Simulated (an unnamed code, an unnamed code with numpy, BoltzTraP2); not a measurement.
# LaN: polar coupling, polarons and model mobilities

Aim: how strongly do carriers in LaN couple to the lattice, and what mobility can be expected? The cell was relaxed beforehand at this level; its volume lies 5.1 % under that of the starting entry.

Calculated with the unnamed code; DFT LDA, scalar-relativistic, plane waves, PAW.

### 1. Starting point

It takes space group P6_3mc (No. 186, hexagonal). The conventional cell has a = 4.101 Å, b = 4.101 Å, c = 5.720 Å, α = 90.00°, β = 90.00°, γ = 120.00°. Nearest to La lie 4 N at 2.41 to 2.43 Å. Nearest to N lie 4 La at 2.41 to 2.43 Å. Farther neighbours and most contacts between anions are not listed.

As a file:

```
La N
1.0
     4.10086    0.00000    0.00000
    -2.05043    3.55145    0.00000
     0.00000    0.00000    5.71998
La N
2 2
Direct
  0.33333 0.66667 0.99273
  0.66667 0.33333 0.49273
  0.33333 0.66667 0.41727
  0.66667 0.33333 0.91727
```

### 2. Tight relaxation

The runs that follow take small differences, which need a base closer to rest than an ordinary relaxation gives.

input.yaml

```yaml
crystal:
  lattice:
    - [4.1008591589, -2.862e-07, 0.0]
    - [-2.0504293316, 3.5514483521, 0.0]
    - [0.0, 0.0, 5.7199832041]
  atoms:
    - { symbol: La, position: [0.3333333333, 0.6666666667, 0.9927336535] }
    - { symbol: La, position: [0.6666666667, 0.3333333333, 0.4927336535] }
    - { symbol: "N", position: [0.3333333333, 0.6666666667, 0.4172663465] }
    - { symbol: "N", position: [0.6666666667, 0.3333333333, 0.9172663465] }
kpoints:
  mp_grid: { grid: [9, 9, 6] }
hamiltonian:
  xc: lda
scf:
  occupations: { method: fixed }
output:
  forces: true
  stress: true
  eigenvalues: true
relax:
  adjacent_minimum: "off"
  f_tol: 0.001
  max_steps: 60
  cell: { stress_tol: 0.01 }
```

Started as:

```sh
$ dft run input.yaml --threads 2 --pin off --max-ram 5120MiB --backend cpu --events-out ev --progress --plain --runs-dir out
```

Numbers of over 12 decimals in the logs are rounded to 6 here.

Output:

```text
Engine: dft, x86_64-unknown-linux-gnu
Pseudopotentials: kind: paw
Pseudopotential: La, paw, valence charge 11, recommended cutoff 420 eV (normal), La.paw
Pseudopotential: N, paw, valence charge 5, recommended cutoff 420 eV (normal), N.paw
Functional definition: SPW92
  exchange = slater_x
  correlation = pw_c
Crystal: 4 atoms, lattice volume = 83.306 Å³
Basis set: ecut = 420 eV, 1639 PW (Γ)
[...]
cell:  # Å, volume = 83.3058 Å³
    - [4.100859, -2.8619626392125056e-7, 0.0]
    - [-2.050429, 3.551448, 0.0]
    - [0.0, 0.0, 5.7199832041]
  atoms:
    - { symbol: La, position: [0.333333, 0.666667, 0.9927336535] }
    - { symbol: La, position: [0.666667, 0.333333, 0.4927336535] }
    - { symbol: N, position: [0.333333, 0.666667, 0.4172663465] }
    - { symbol: N, position: [0.666667, 0.333333, 0.9172663465] }
[key lines of the parts left out:]
SCF converged after 6 iterations
Free energy (F): -12905.377366 eV
Fermi energy:    10.025839 eV
P = ⅓ Tr σ = 0.0007 GPa (0.007 kbar)
```

Elapsed: 4.8 s, on 2 threads of Intel Xeon 6975P-C (Granite Rapids), shared host; peak memory 0.43 GiB.

Little changed from the start: no atom moved by 0.005 Å and no cell edge by 0.1 %.

This step gave:

| Item | Value |
| --- | --- |
| free energy | -12905.3774 eV |
| pressure | 7.42e-4 GPa |
| energy per atom | -3226.3443 eV |
| volume per atom | 20.83 Å³ |
| VBM k | 0.3333, 0.3333, 0 |
| CBM k | 0, 0, 0 |
| gap on the ground-state mesh | 0.9263 eV |
| direct gap on the ground-state mesh | 1.269 eV |

### 3. Effective masses

The curvature is taken from levels at small steps around each extremum, in 13 directions and at two step lengths.

input.yaml, the sections that differ from step 2:

```yaml
scf:
  occupations: { method: gaussian, width: 0.01 }
  n_extra_bands: 10
output:
  eigenvalues: true
  eigenstates:
    kpoints:
      - [0.0, 0.0, 0.0]
      - [0.005221376, -0.002610688, 0.0]
      - [0.0, 0.004521844, 0.0]
      - [0.0, 0.0, 0.007282909]
      - [0.00369207, 0.001351392, 0.0]
      - [0.003692071, -0.005043462, 0.0]
      - [0.00369207, -0.001846035, 0.005149794]
      - [0.00369207, -0.001846035, -0.005149794]
      [... 257 more points cut here ...]
checkpoint:
  read: start.run
  write: ck
  compress: false
  write_wavefunctions: false
  write_every: 100000
# crystal, kpoints, hamiltonian: as in step 2
# relax: removed
```

Output:

```text
[...]
Crystal: 4 atoms, lattice volume = 83.306 Å³
Basis set: ecut = 420 eV, 1639 PW (Γ)
Bands: 26, of which v1, the nominal top of the filled ones, is band 16 counted from 1 (15 counted from 0)
Symmetry: 12 space group operations
[...]
k-points: 48 of 486 (time reversal used)
[...]
--- Band table (eV; the first three rows and the last of 48) ---
  k-point 0: bands = [... 12 lower, 8.0848, 8.0848, 8.4046, 9.5850, 10.9521, 12.5383, 12.5383, 13.1114, ... 6 higher]
  k-point 1: bands = [... 12 lower, 8.0078, 8.0078, 8.1158, 9.2119, 11.2159, 12.6746, 12.6746, 12.9425, ... 6 higher]
  k-point 2: bands = [... 12 lower, 7.7635, 7.8226, 7.8226, 8.4527, 11.6758, 12.5820, 12.9733, 12.9733, ... 6 higher]
  k-point 47: bands = [... 12 lower, 8.3411, 8.3411, 9.1850, 9.1850, 11.7351, 11.7351, 13.2444, 13.2444, ... 6 higher]
[key lines of the parts left out:]
SCF converged after 2 iterations
Free energy (F): -12905.377366 eV
Fermi energy:    10.489022 eV
```

It took 10 s on 2 threads; peak memory 0.58 GiB; 20 s of CPU time.

Numbers from this step:

```yaml
gap: 0.9263 eV
least_direct_gap_at_the_extrema: 1.269 eV
```

Principal masses from central differences at 0.008 and 0.03 1/Å; none where several bands meet, where no mass tensor could be fitted or where the gap at the point is too small for a parabola. Band extrema:

```tsv
band	point	k1	k2	k3	valleys in the zone	degeneracy	E - E_VBM (eV)	direct gap there (eV)	m1 (m_e)	m2 (m_e)	m3 (m_e)	DOS mass of one valley (m_e)	conductivity mass (m_e)	non-parabolicity (1/eV)
conduction	Γ	0	0	0	1	1	0.9263	1.367	0.391	0.443	0.443	0.425	0.424	-
conduction	K	0.3333	0.3333	0	2	1	1.269	1.269	0.466	0.47	2.55	0.824	0.643	-
conduction	(0,0.4,0)	0	0.3983	0	6	1	1.325	1.914	0.546	0.816	1.25	0.822	0.777	-
valence	K	0.3333	0.3333	0	2	1	0	1.269	1.21	3.47	3.5	2.45	2.15	-
valence	Γ	0	0	0	1	1	-0.4408	1.367	0.273	1.73	1.74	0.937	0.623	-
```

The refined gap is 0.926 eV, within a few meV of the value on the ground-state mesh. Spin–orbit coupling is left out, and with these heavy atoms it can move the edges and change the masses.

### 4. Deformation potentials

Levels of different cells share no zero. Differences between bands need none; single edges are taken against the potential at the nuclei and a deep semicore band.

This step: DFT LDA, scalar-relativistic, plane waves, PAW (unnamed code with numpy post-processing).

Numbers from this step:

```yaml
modulus_for_uniform_scaling_voigt: 104.8 GPa
conduction_volume_potential: 1.787 eV, from the deepest semicore band
valence_volume_potential: -0.683 eV, from the deepest semicore band
longitudinal_constants: 138, 138, 90 GPa, along x, y and z of the run's Cartesian frame, ions relaxed
effective_acoustic_potentials: 2.22, 0.72 eV, electrons and holes, as the scattering model takes them: the volume part, with a shear part where a uniaxial potential or b and d were obtained; below cubic symmetry the r.m.s. over the strain directions that were run, each counted once
bulk_modulus: 89.8 GPa
volume_deformation_potential_of_the_gap: 2.47 eV, dE_gap/dlnV
pressure_coefficient_of_the_gap: -3.6 meV/GPa
```

Central differences at +-0.005; hydro per unit volume strain; mean over a degenerate set; potential at the nuclei: smooth potential under a Gaussian of 0.2 Å, mean over atoms; neither reference gives absolute potentials. Deformation, by row:

```tsv
strain	band	point	kx (Å⁻¹)	ky (Å⁻¹)	kz (Å⁻¹)	dE/d(strain), from the electrostatic potential at the nuclei (eV)	the same from the deepest semicore band (eV)	lowest branch less the mean (eV)	highest branch less the mean (eV)
hydro	conduction	Γ	0	0	0	1.404	1.787	-	-
hydro	conduction	K	-1.021	0	0	3.252	3.635	-	-
hydro	conduction	(0,0.4,0)	-0.61	0.352	0	2.843	3.226	-	-
hydro	valence	K	-1.021	0	0	-1.066	-0.683	-	-
xx	conduction	Γ	0	0	0	2.491	3.053	-	-
xx	conduction	K	-1.021	0	0	2.369	2.931	-	-
xx	conduction	(0,0.4,0)	-0.61	0.352	0	3.342	3.904	-	-
xx	conduction	(0,0.4,0)	0	-0.705	0	3.638	4.2	-	-
xx	valence	K	-1.021	0	0	-1.156	-0.595	-	-
zz	conduction	Γ	0	0	0	-0.776	-0.741	-	-
zz	conduction	K	-1.021	0	0	5.007	5.042	-	-
zz	conduction	(0,0.4,0)	-0.61	0.352	0	1.639	1.674	-	-
zz	valence	K	-1.021	0	0	-0.869	-0.834	-	-
```

One per cent more volume, by uniform scaling, moves the gap of 0.93 eV by +25 meV.

### 5. Linear response at Γ

The response to fields and displacements at Γ gives ε∞, the Born charges and the optical modes.

This step: DFT LDA, scalar-relativistic, plane waves, PAW (unnamed code).

input.yaml, the sections that differ from step 3:

```yaml
scf:
  occupations: { method: fixed }
output:
  eigenvalues: true
phonons:
  method: dfpt
  dielectric: true
  rigid_motions: translations
# crystal, kpoints, hamiltonian: as in step 3
# checkpoint: removed
```

Output:

```text
[...]
Crystal: 4 atoms, lattice volume = 83.306 Å³
Basis set: ecut = 420 eV, 1639 PW (Γ), exchange–correlation on 60×60×80 points (8 copies of the dense FFT grid, shifted against one another)
Bands: 20, of which v1, the nominal top of the filled ones, is band 16 counted from 1 (15 counted from 0)
Symmetry: 12 space group operations
k-points: 140 of 486 (irreducible under 2 space group operations, time reversal used)
[...]
optical modes at Γ + LO–TO along q̂ = [1.0000, 0.0000, 0.0000]:
      ω (cm⁻¹)  modes    IR ((D/Å)²/amu)
[...]
optical modes at Γ + LO–TO along q̂ = [0.0000, 1.0000, 0.0000]:
      ω (cm⁻¹)  modes    IR ((D/Å)²/amu)
[...]
optical modes at Γ + LO–TO along q̂ = [0.0000, 0.0000, 1.0000]:
      ω (cm⁻¹)  modes    IR ((D/Å)²/amu)
[...]
344.62      2             0.0000
        368.03      2            91.2911
        372.05      1             0.0000
        500.61      1            43.5481
[key lines of the parts left out:]
SCF converged after 9 iterations
Free energy (F): -12905.377370 eV
Fermi energy:    10.025839 eV
```

Elapsed: 84 s, on 2 threads; peak memory 1.5 GiB; 2.7 min of CPU time.

This step gave:

- point group: 6mm

ε∞:

```
7.52 0.00 0.00
0.00 7.52 0.00
0.00 0.00 7.10
```

ε₀ (ions relaxed, fixed cell):

```
16.14  0.00  0.00
 0.00 16.14  0.00
 0.00  0.00 19.01
```

Born charge (rows field, columns displacement) (e), principal values of the symmetric part by kind of site:

```tsv
atom	atoms with these values	low	middle	high	mean
La1	2	3.47	3.55	3.55	3.52
N3	2	-3.55	-3.55	-3.47	-3.52
```

In full for N3:

```
-3.55  0.00  0.00
 0.00 -3.55  0.00
 0.00  0.00 -3.47
```

Transverse modes. Lines of the infrared spectrum (strongest = 100):

```tsv
position (cm⁻¹)	label	IR intensity ((D/A)^2/amu), degenerate modes summed, relative
90	E2	0.0
196	B1	0.0
306	A1	48
345	E2	0.0
368	E1	100
372	B1	0.0
```

No LO-TO term; unit eigenvectors of the mass-weighted matrix. Modes at Γ, with each element's share of the kinetic energy:

```tsv
mode	frequency (cm⁻¹)	symmetry	La %	N %
1	0.0	-	91	9
2	0.0	-	91	9
3	0.0	-	91	9
4	89.7	E2	91	9
5	89.7	E2	91	9
6	195.6	B1	100	0
7	306.0	A1	9	91
8	344.6	E2	9	91
9	344.6	E2	9	91
10	368.0	E1	9	91
11	368.0	E1	9	91
12	372.0	B1	0	100
```

Displacements in mode 5 (89.7 cm⁻¹), the largest set to 1:
```
La1  0.00 -0.99  0.00
La2  0.00  0.99  0.00
N3   0.00  1.00  0.00
N4   0.00 -1.00  0.00
```

Displacements in mode 6 (195.6 cm⁻¹), the largest set to 1:
```
La1  0.00  0.00 -1.00
La2  0.00  0.00  1.00
N3   0.00  0.00  0.01
N4   0.00  0.00 -0.01
```

The ions raise the dielectric constant from 7.38 to 17.1, as means over the axes. At Γ itself the modes leave out the LO-TO term; with it the longitudinal polar modes lie above their transverse partners.

### 6. Polaron and mobility models

The masses and dielectric data now enter closed formulas: Feynman's polaron for polar coupling, and, with the potentials and the stiffness, relaxation times for acoustic, polar and impurity scattering.

This step: DFT LDA, scalar-relativistic, plane waves, PAW (unnamed code with numpy post-processing).

Numbers from this step:

```
electron hydrogenic level          : 19.7 meV, effective-mass donor or acceptor, conductivity mass and static constant
electron bohr radius               : 21.3 Å
Fröhlich estimate of the gap shift : -161.3 meV, zero-point, weak-coupling estimate
```

Parabolic valleys; elastic rates added, polar scattering with in-scattering (Rode's ladder). Electrons at 300 K, model:

```tsv
n = N_ionised (cm^-3)	mobility (cm²/Vs)	|S| (uV/K)	conductivity (S/cm)	power factor (uW/cm K²)
1.00e15	318	927	0.0509	0.0437
1.00e16	314	729	0.503	0.267
1.00e17	293	533	4.69	1.33
1.00e18	225	343	36	4.24
1.00e19	133	165	214	5.79
1.00e20	109	56	1740	5.38
```

Parabolic valleys; elastic rates added, polar scattering with in-scattering (Rode's ladder). Holes at 300 K, model:

```tsv
n = N_ionised (cm^-3)	mobility (cm²/Vs)	|S| (uV/K)	conductivity (S/cm)	power factor (uW/cm K²)
1.00e15	26.5	1213	0.00424	0.00624
1.00e16	26.4	1014	0.0423	0.0435
1.00e17	25.9	817	0.415	0.277
1.00e18	23.5	623	3.76	1.46
1.00e19	17.1	433	27.5	5.16
1.00e20	11.4	242	183	10.8
```

Isotropic Froehlich model, one effective LO mode; binding, v, w, mass and radius near 0 K, while the mobility takes v and w at 300 K. Polarons, by row:

```tsv
carrier	Froehlich alpha	alpha hw (meV)	Feynman binding energy (meV)	v	w	model mass v²/w² (band masses)	radius (Å)	Hellwarth mobility at 300 K (cm²/Vs)
electron	0.725	47.3	48	3.03	2.85	1.12	35.1	136
hole	1.74	114	117	3.16	2.71	1.36	9.25	8.87
```

300 K, model. Mobility against carriers; values in cm²/Vs:

```tsv
carriers (cm^-3)	electron, mobility	hole, mobility
1.0e15	318	26.5
1.0e16	314	26.4
1.0e17	293	25.9
1.0e18	225	23.5
1.0e19	133	17.1
1.0e20	109	11.4
```

Models at n = N_ionised = 1e16 cm^-3; no intervalley or optical deformation scattering. The electron mobility by temperature; values in cm²/Vs:

```tsv
temperature (K)	Hellwarth polaron	acoustic	polar optical	impurity	total
100	8820	66800	65600	24900	11300
150	1010	36400	5210	40100	3640
200	361	23600	1380	56900	1210
300	136	12900	328	94100	314
400	84.5	8360	153	1.4e5	149
500	63.6	5980	96.5	1.8e5	94.6
700	45.6	3610	58.3	2.8e5	57.2
```

Models at n = N_ionised = 1e16 cm^-3; no intervalley or optical deformation scattering. Table of hole mobility by temperature; values in cm²/Vs:

```tsv
temperature (K)	Hellwarth polaron	acoustic	polar optical	impurity	total
100	581	9060	5390	9070	2000
150	66.2	4930	429	15100	366
200	23.6	3200	113	21700	107
300	8.87	1740	27	36700	26.4
400	5.56	1130	12.6	53300	12.4
500	4.23	811	7.93	71500	7.84
700	3.09	489	4.79	1.1e5	4.74
```

Formulas: α = (e²/4πε₀ħ)(1/ε∞ − 1/ε₀)√(m/2ħω) with the density-of-states mass of one valley; Feynman's variational v and w at temperature (Ōsaka), with Hellwarth's mobility on the conductivity mass; acoustic rate ∝ D² kT g(E)/C; Brooks–Herring impurities; elastic rates added at each energy, and the polar term solved with its in-scattering on Rode's ladder of energies E ± ħω; hydrogenic level 13.6 eV · m/ε₀² on the conductivity mass. The relaxation-time rows were computed again from the same inputs, since a first pass had left out the in-scattering and read low.

The models took:

| Quantity | Value |
| --- | --- |
| masses from | DFT LDA, scalar-relativistic, plane waves, PAW  |
| coupling from | DFT LDA, scalar-relativistic, plane waves, PAW  |
| ε∞ | 7.378  |
| ε static | 17.1  |
| LO energy | 65.27 meV, effective (Hellwarth-Biaggio B) |
| longitudinal modulus | 122 GPa |
| potential reference | deepest semicore band  |
| electron DOS mass | 0.425 m_e, one valley and band |
| electron conductivity mass | 0.424 m_e |
| electron valleys or bands | 1  |
| electron deformation potential | 2.22 eV (0.5 at least) |
| hole DOS mass | 2.45 m_e, one valley and band |
| hole conductivity mass | 2.15 m_e |
| hole valleys or bands | 2  |
| hole deformation potential | 0.72 eV (0.5 at least) |

### 7. What came out

| Quantity | Value |
| --- | --- |
| electron polaron | α = 0.725, binding 48 meV, Hellwarth mobility (polar modes) 136 cm²/Vs at 300 K |
| hole polaron | α = 1.74, binding 117 meV, Hellwarth mobility (polar modes) 8.87 cm²/Vs at 300 K |
| electron mobility, model, 300 K, 1e17 cm⁻³ | 293 cm²/Vs |
| hole mobility, model, 300 K, 1e17 cm⁻³ | 25.9 cm²/Vs |
| electron hydrogenic level | 19.7 meV, effective-mass donor or acceptor, conductivity mass and static constant |
| electron bohr radius | 21.3 Å |
| Fröhlich estimate of the gap shift | -161.3 meV, zero-point, weak-coupling estimate |

The relaxation-time mobilities include in-scattering, computed again from the inputs after a first pass without it. The electron couples weakly to the polar modes (α under 1), and a band picture holds. The hole couples with intermediate strength, and forms a large polaron of raised mass. The continuum model cannot tell whether a carrier traps itself on a few atoms, as holes do in many halides and oxides. Two models stand side by side: the polaron model dresses the carrier and counts polar modes alone, while the relaxation-time model keeps the bare mass and adds acoustic and impurity scattering, so their mobilities need not agree. Hellwarth's formula also reads low where kT is well under the phonon energy, by about 3kT/2ħω. For electrons at 300 K and 1e16 cm⁻³ the polar optical scattering limits the model's mobility. For holes at 300 K and 1e16 cm⁻³ the polar optical scattering limits the model's mobility. The pressure coefficient in the table follows from the strain along each axis, since pressure strains this cell unevenly. These are closed-form models on parabolic, isotropic bands, good for trends. They leave out intervalley, optical deformation and piezoelectric scattering, so where polar coupling is weak the mobilities can be several times too high, for holes up to ten times. Semilocal functionals usually give gaps that are too small, and light masses that are too light along with them. Spin–orbit coupling is left out, which can shift and split bands of the heavier elements. Heavy hole masses rest on level differences of a few meV, which the changing plane-wave count disturbs at this cutoff; they can be off by a quarter. Below cubic symmetry pressure strains the axes unequally, so the pressure coefficient is built from the potentials along the axes and differs from −a/B.

[Launcher and loader lines and one remark on files are left out of these logs.]

[Logs are printed without paths, hosts, clocks, repeated set-up lines and the standing remarks that a program may print on its own settings, such as how far it seeks lower states.]

[Hosts, paths, dates, database ids (printed as entryN), source tags and the programs' standing remarks are cut or masked in the printed files.]
